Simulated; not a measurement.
**EuNiGe3: which magnetic order is lowest**

Does EuNiGe3 prefer parallel or opposed moments?

Main program and level: unnamed code; PBEsol with U = 6 eV on Eu f; plane-wave spin-polarised DFT, collinear, default PAW files, self-consistent single point.

Report form: the programs' logs are mostly left out.

In doubt: couplings from runs with rigid moments are approximate, which bears on exchange couplings and what follows from them.

## Step 1: Starting point

The structure is tetragonal, space group I4mm (No. 107). The conventional cell has a = 4.332 Å, b = 4.332 Å, c = 9.813 Å, α = 90.00°, β = 90.00°, γ = 90.00°. Nearest to Eu lie 12 Ge at 3.17 to 3.30 Å and 5 Ni at 3.38 to 3.42 Å. Ni has 5 Ge at 2.33 to 2.37 Å and 5 Eu at 3.38 to 3.42 Å nearest. Ge has 2 Ni at 2.37 Å and 6 Ge at 2.70 to 3.06 Å and 4 Eu at 3.24 to 3.30 Å nearest. Ge has 1 Ni at 2.33 Å and 4 Ge at 2.70 Å and 4 Eu at 3.17 Å nearest. Farther neighbours are not listed.

As a file:

```cif
data_structure
_symmetry_space_group_name_H-M 'I4mm'
_symmetry_Int_Tables_number 107
_cell_length_a 4.3315
_cell_length_b 4.3315
_cell_length_c 9.8130
_cell_angle_alpha 90.000
_cell_angle_beta 90.000
_cell_angle_gamma 90.000
_cell_volume 184.11
loop_
_atom_site_label
_atom_site_type_symbol
_atom_site_symmetry_multiplicity
_atom_site_Wyckoff_symbol
_atom_site_fract_x
_atom_site_fract_y
_atom_site_fract_z
_atom_site_occupancy
Eu1 Eu 2 a 0.00000 0.00000 0.00163 1
Ni1 Ni 2 a 0.00000 0.00000 0.34594 1
Ge1 Ge 4 b 0.50000 0.00000 0.24737 1
Ge2 Ge 2 a 0.50000 0.50000 0.08318 1
```

## Step 2: Start 1: ferro ++

The density is converged from the given moments; the state reached depends on that start.

All moments start parallel, the simplest order.

File input.yaml:

```yaml
crystal:
  lattice:
    - [-2.16576158, 2.16576158, 4.90647987]
    - [2.16576158, -2.16576158, 4.90647987]
    - [2.16576158, 2.16576158, -4.90647987]
  atoms:
    - { symbol: Eu, position: [0.00163299, 0.00163299, 0.0], spin: 7.0 }
    - { symbol: Ni, position: [0.34593768, 0.34593768, 0.0], spin: 1.0 }
    - { symbol: Ge, position: [0.24737291, 0.74737291, 0.5] }
    - { symbol: Ge, position: [0.74737291, 0.24737291, 0.5] }
    - { symbol: Ge, position: [0.58318451, 0.58318451, 0.0] }
magnetization:
  spin_polarized: true
kpoints:
  mp_grid: { grid: [14, 14, 14] }
hamiltonian:
  xc: pbesol
  hubbard:
    sites: [{ species: Eu, l: f, u_eff: 6.0 }]
    projectors: ortho-atomic
scf:
  occupations: { method: fermi_dirac, width: 0.1 }
  lower_state_search: "off"
checkpoint:
  write: ground.run
  compress: false
  write_wavefunctions: false
  write_every: 100000
```

Command:

```sh
$ dft run input.yaml --threads 4 --pin off --max-ram 8192MiB --backend cpu --events-out ev --progress --plain --runs-dir out
```

The job ended after 2.7 min (4 threads of Arm Neoverse V1, shared host; peak memory 1.9 GiB; 10 min of CPU time).

Site moment by atom:

```
atom  site moment (μB)
 Eu1              6.88
 Ni2             -0.03
 Ge3             -0.01
 Ge4             -0.01
 Ge5             -0.01
```

The run ends ferromagnetic, with moments up to 6.88 μB; some typed moments fell under 0.15 μB.

## Step 3: Run 2 (ferri +−)

Opposed moments come next; the k mesh has the same density, so that energies compare.

Edit input.yaml of step 2 so:

```diff
@@ -7,3 +7,3 @@
     - { symbol: Eu, position: [0.00163299, 0.00163299, 0.0], spin: 7.0 }
-    - { symbol: Ni, position: [0.34593768, 0.34593768, 0.0], spin: 1.0 }
+    - { symbol: Ni, position: [0.34593768, 0.34593768, 0.0], spin: -1.0 }
     - { symbol: Ge, position: [0.24737291, 0.74737291, 0.5] }
```

The job ended after 2.4 min (4 threads; peak memory 1.9 GiB; 9 min of CPU time).

Site moment by atom:

```
atom  site moment (μB)
 Eu1              6.88
 Ni2             -0.03
 Ge3             -0.01
 Ge4             -0.01
 Ge5             -0.01
```

The run ends ferromagnetic, with moments up to 6.88 μB; some typed moments fell under 0.15 μB.

## Step 4: Start 3: antiferro q=(1/2,1/2,1/2) +−+−

Wavevectors q are in fractions of the reciprocal vectors of the first cell as typed.

This order needs a doubled cell of 10 atoms.

input.yaml, the sections that differ from step 3:

```yaml
crystal:
  lattice:
    - [-4.33152316, 4.33152316, 9.81295974]
    - [0.0, 0.0, 9.81295974]
    - [0.0, 4.33152316, 0.0]
  atoms:
    - { symbol: Eu, position: [0.0, 0.00163299, 0.0], spin: 7.0 }
    - { symbol: Eu, position: [0.5, 0.00163299, 0.0], spin: -7.0 }
    - { symbol: Ni, position: [0.0, 0.34593768, 0.0], spin: 1.0 }
    - { symbol: Ni, position: [0.5, 0.34593768, 0.0], spin: -1.0 }
    - { symbol: Ge, position: [0.5, 0.74737291, 0.5] }
    - { symbol: Ge, position: [0.0, 0.74737291, 0.5] }
    - { symbol: Ge, position: [0.0, 0.24737291, 0.5] }
    - { symbol: Ge, position: [0.5, 0.24737291, 0.5] }
    - { symbol: Ge, position: [0.0, 0.58318451, 0.0] }
    - { symbol: Ge, position: [0.5, 0.58318451, 0.0] }
kpoints:
  mp_grid: { grid: [7, 14, 14] }
# magnetization, hamiltonian, scf, checkpoint: as in step 3
```

The job ended after 3.2 min (4 threads; peak memory 3.7 GiB; 13 min of CPU time).

Site moment by atom:

```
atom  site moment (μB)
 Eu1              6.89
 Eu2             -6.89
 Ni3              0.00
 Ni4              0.00
 Ge5              0.00
 Ge6              0.00
 Ge7              0.00
 Ge8              0.00
 Ge9              0.00
Ge10              0.00
```

The run ends antiferromagnetic, with moments up to 6.89 μB; some typed moments fell under 0.15 μB, 0.250 meV an atom below the first run in free energy.

## Step 5: Start 4: antiferro q=(0,1/2,0) +−+−

The cell is doubled to 10 atoms to hold this order.

This run holds the same structure in another cell (a 11.568 → 5.784 Å, b 9.813 → 11.568 Å, c 4.332 → 5.784 Å, α 90.0 → 136.0°, β 68.0 → 136.0°, γ 32.0 → 63.9°).

input.yaml, the sections that differ from step 4:

```yaml
crystal:
  lattice:
    - [-2.16576158, 2.16576158, 4.90647987]
    - [4.33152316, -4.33152316, 9.81295974]
    - [2.16576158, 2.16576158, -4.90647987]
  atoms:
    - { symbol: Eu, position: [0.00163299, 0.000816495, 0.0], spin: 7.0 }
    - { symbol: Eu, position: [0.00163299, 0.500816495, 0.0], spin: -7.0 }
    - { symbol: Ni, position: [0.34593768, 0.17296884, 0.0], spin: 1.0 }
    - { symbol: Ni, position: [0.34593768, 0.67296884, 0.0], spin: -1.0 }
    - { symbol: Ge, position: [0.24737291, 0.373686455, 0.5] }
    - { symbol: Ge, position: [0.24737291, 0.873686455, 0.5] }
    - { symbol: Ge, position: [0.74737291, 0.123686455, 0.5] }
    - { symbol: Ge, position: [0.74737291, 0.623686455, 0.5] }
    - { symbol: Ge, position: [0.58318451, 0.291592255, 0.0] }
    - { symbol: Ge, position: [0.58318451, 0.791592255, 0.0] }
kpoints:
  mp_grid: { grid: [14, 7, 14] }
# magnetization, hamiltonian, scf, checkpoint: as in step 4
```

The job ended after 8.3 min (4 threads; peak memory 7.3 GiB).

Residual by cycle:

cycle, log10 residual and a bar from the least value:
```
        1        1.4 ##############################
        2        0.7 #########################
        3        0.6 #########################
        4       -0.5 #################
        5       -0.5 #################
        6       -0.8 ###############
        7       -0.9 ###############
        8       -2.3 #####
        9       -3.0 
       10       -1.1 #############
       11       -2.4 ####
       12       -2.6 ##
```

The run was cut off at its time limit.

After 12 cycles the residual stands at 0.0025.

The program's message: “Error: SIGTERM received: cancelled by the caller after 12 completed SCF iterations”

## Step 6: Start 5: antiferro q=(1/2,1/2,1/2) +−−+

The cell is doubled to 10 atoms to hold this order.

input.yaml, the sections that differ from step 5:

```yaml
crystal:
  lattice:
    - [-4.33152316, 4.33152316, 9.81295974]
    - [0.0, 0.0, 9.81295974]
    - [0.0, 4.33152316, 0.0]
  atoms:
    - { symbol: Eu, position: [0.0, 0.00163299, 0.0], spin: 7.0 }
    - { symbol: Eu, position: [0.5, 0.00163299, 0.0], spin: -7.0 }
    - { symbol: Ni, position: [0.0, 0.34593768, 0.0], spin: -1.0 }
    - { symbol: Ni, position: [0.5, 0.34593768, 0.0], spin: 1.0 }
    - { symbol: Ge, position: [0.5, 0.74737291, 0.5] }
    - { symbol: Ge, position: [0.0, 0.74737291, 0.5] }
    - { symbol: Ge, position: [0.0, 0.24737291, 0.5] }
    - { symbol: Ge, position: [0.5, 0.24737291, 0.5] }
    - { symbol: Ge, position: [0.0, 0.58318451, 0.0] }
    - { symbol: Ge, position: [0.5, 0.58318451, 0.0] }
kpoints:
  mp_grid: { grid: [7, 14, 14] }
# magnetization, hamiltonian, scf, checkpoint: as in step 5
```

Wall time 3.2 min (4 threads); peak memory 3.7 GiB.

The run ends antiferromagnetic, with moments up to 6.89 μB; some typed moments fell under 0.15 μB, 0.250 meV an atom below the first run in free energy.

## Step 7: Ranking

Lowest of the starts tried; no proof of the ground state; magnetic atoms are those with over 0.25 μB in the lowest state with moments; «order kept» is no where a typed moment turned over or fell under 0.15 μB. Ranking, by row:

```
                   typed order        final state  order kept  energy over the lowest (meV an atom)  energy (meV a magnetic atom)  largest moment (μB)  net moment (μB a cell)  atoms
antiferro q=(1/2,1/2,1/2) +-+-  antiferromagnetic          no                                     0                             0                6.886                       0     10
antiferro q=(1/2,1/2,1/2) +--+  antiferromagnetic          no                                     0                             0                6.886                       0     10
                      ferro ++      ferromagnetic          no                                  0.25                         1.249                 6.88                   6.954      5
                      ferri +-      ferromagnetic          no                                  0.25                         1.249                 6.88                   6.954      5
```

## Step 8: What came out

```json
{"lowest state found": "antiferromagnetic (typed antiferro q=(1/2,1/2,1/2) +−+−)", "largest site moment in that state": "6.89 μB", "net moment a cell in that state": "0 μB", "next state": "ferromagnetic, 1.25 meV a magnetic atom higher"}
```

Of the runs that finished, the antiferromagnetic state from the start «antiferro q=(1/2,1/2,1/2) +−+−» lies lowest, with moments up to 6.89 μB, 1.2 meV a magnetic atom below the next, a ferromagnetic state. The two lowest states lie so close that the mesh, the functional or spin–orbit coupling could swap them. A coupling run on the lowest state with moments reads a negative rotation (-0.64 meV a cell at q = (0.29, 0.00, 0.00) of its cell, a point of a coarse mesh), so another order, collinear or not, may lie lower; for orders in the ranking the self-consistent energies outweigh this reading. Not in the ranking, since the run did not finish: «antiferro q=(0,1/2,0) +−+−».

Caveats: Only free energies at a smearing of 0.1 eV are compared; with states at the Fermi level the differences shift at zero width. Only 2 distinct collinear end states were compared; further patterns, canted and longer-period orders are not in the ranking. The cell is a computed entry of a database, at its computed volume; whether it is the phase that this substance takes at low temperature was not checked, so the results belong to this structure alone. The program's own search for lower states was off in the run that this rests on. The 4f shell is half filled, so it carries no orbital moment to first order.

[Logs and program files are shortened in this print: banners, set-up blocks, solver, clock and traceback lines can be left out without a mark of their own.]

[Logs are printed without paths, hosts, clocks, repeated set-up lines and the standing remarks that a program may print on its own settings, such as how far it seeks lower states.]

[Hosts, paths, dates, database ids (printed as entryN), source tags and the programs' standing remarks are cut or masked in the printed files.]

[Where a cell is said to come from a database of computed structures, the database is the Materials Project.]
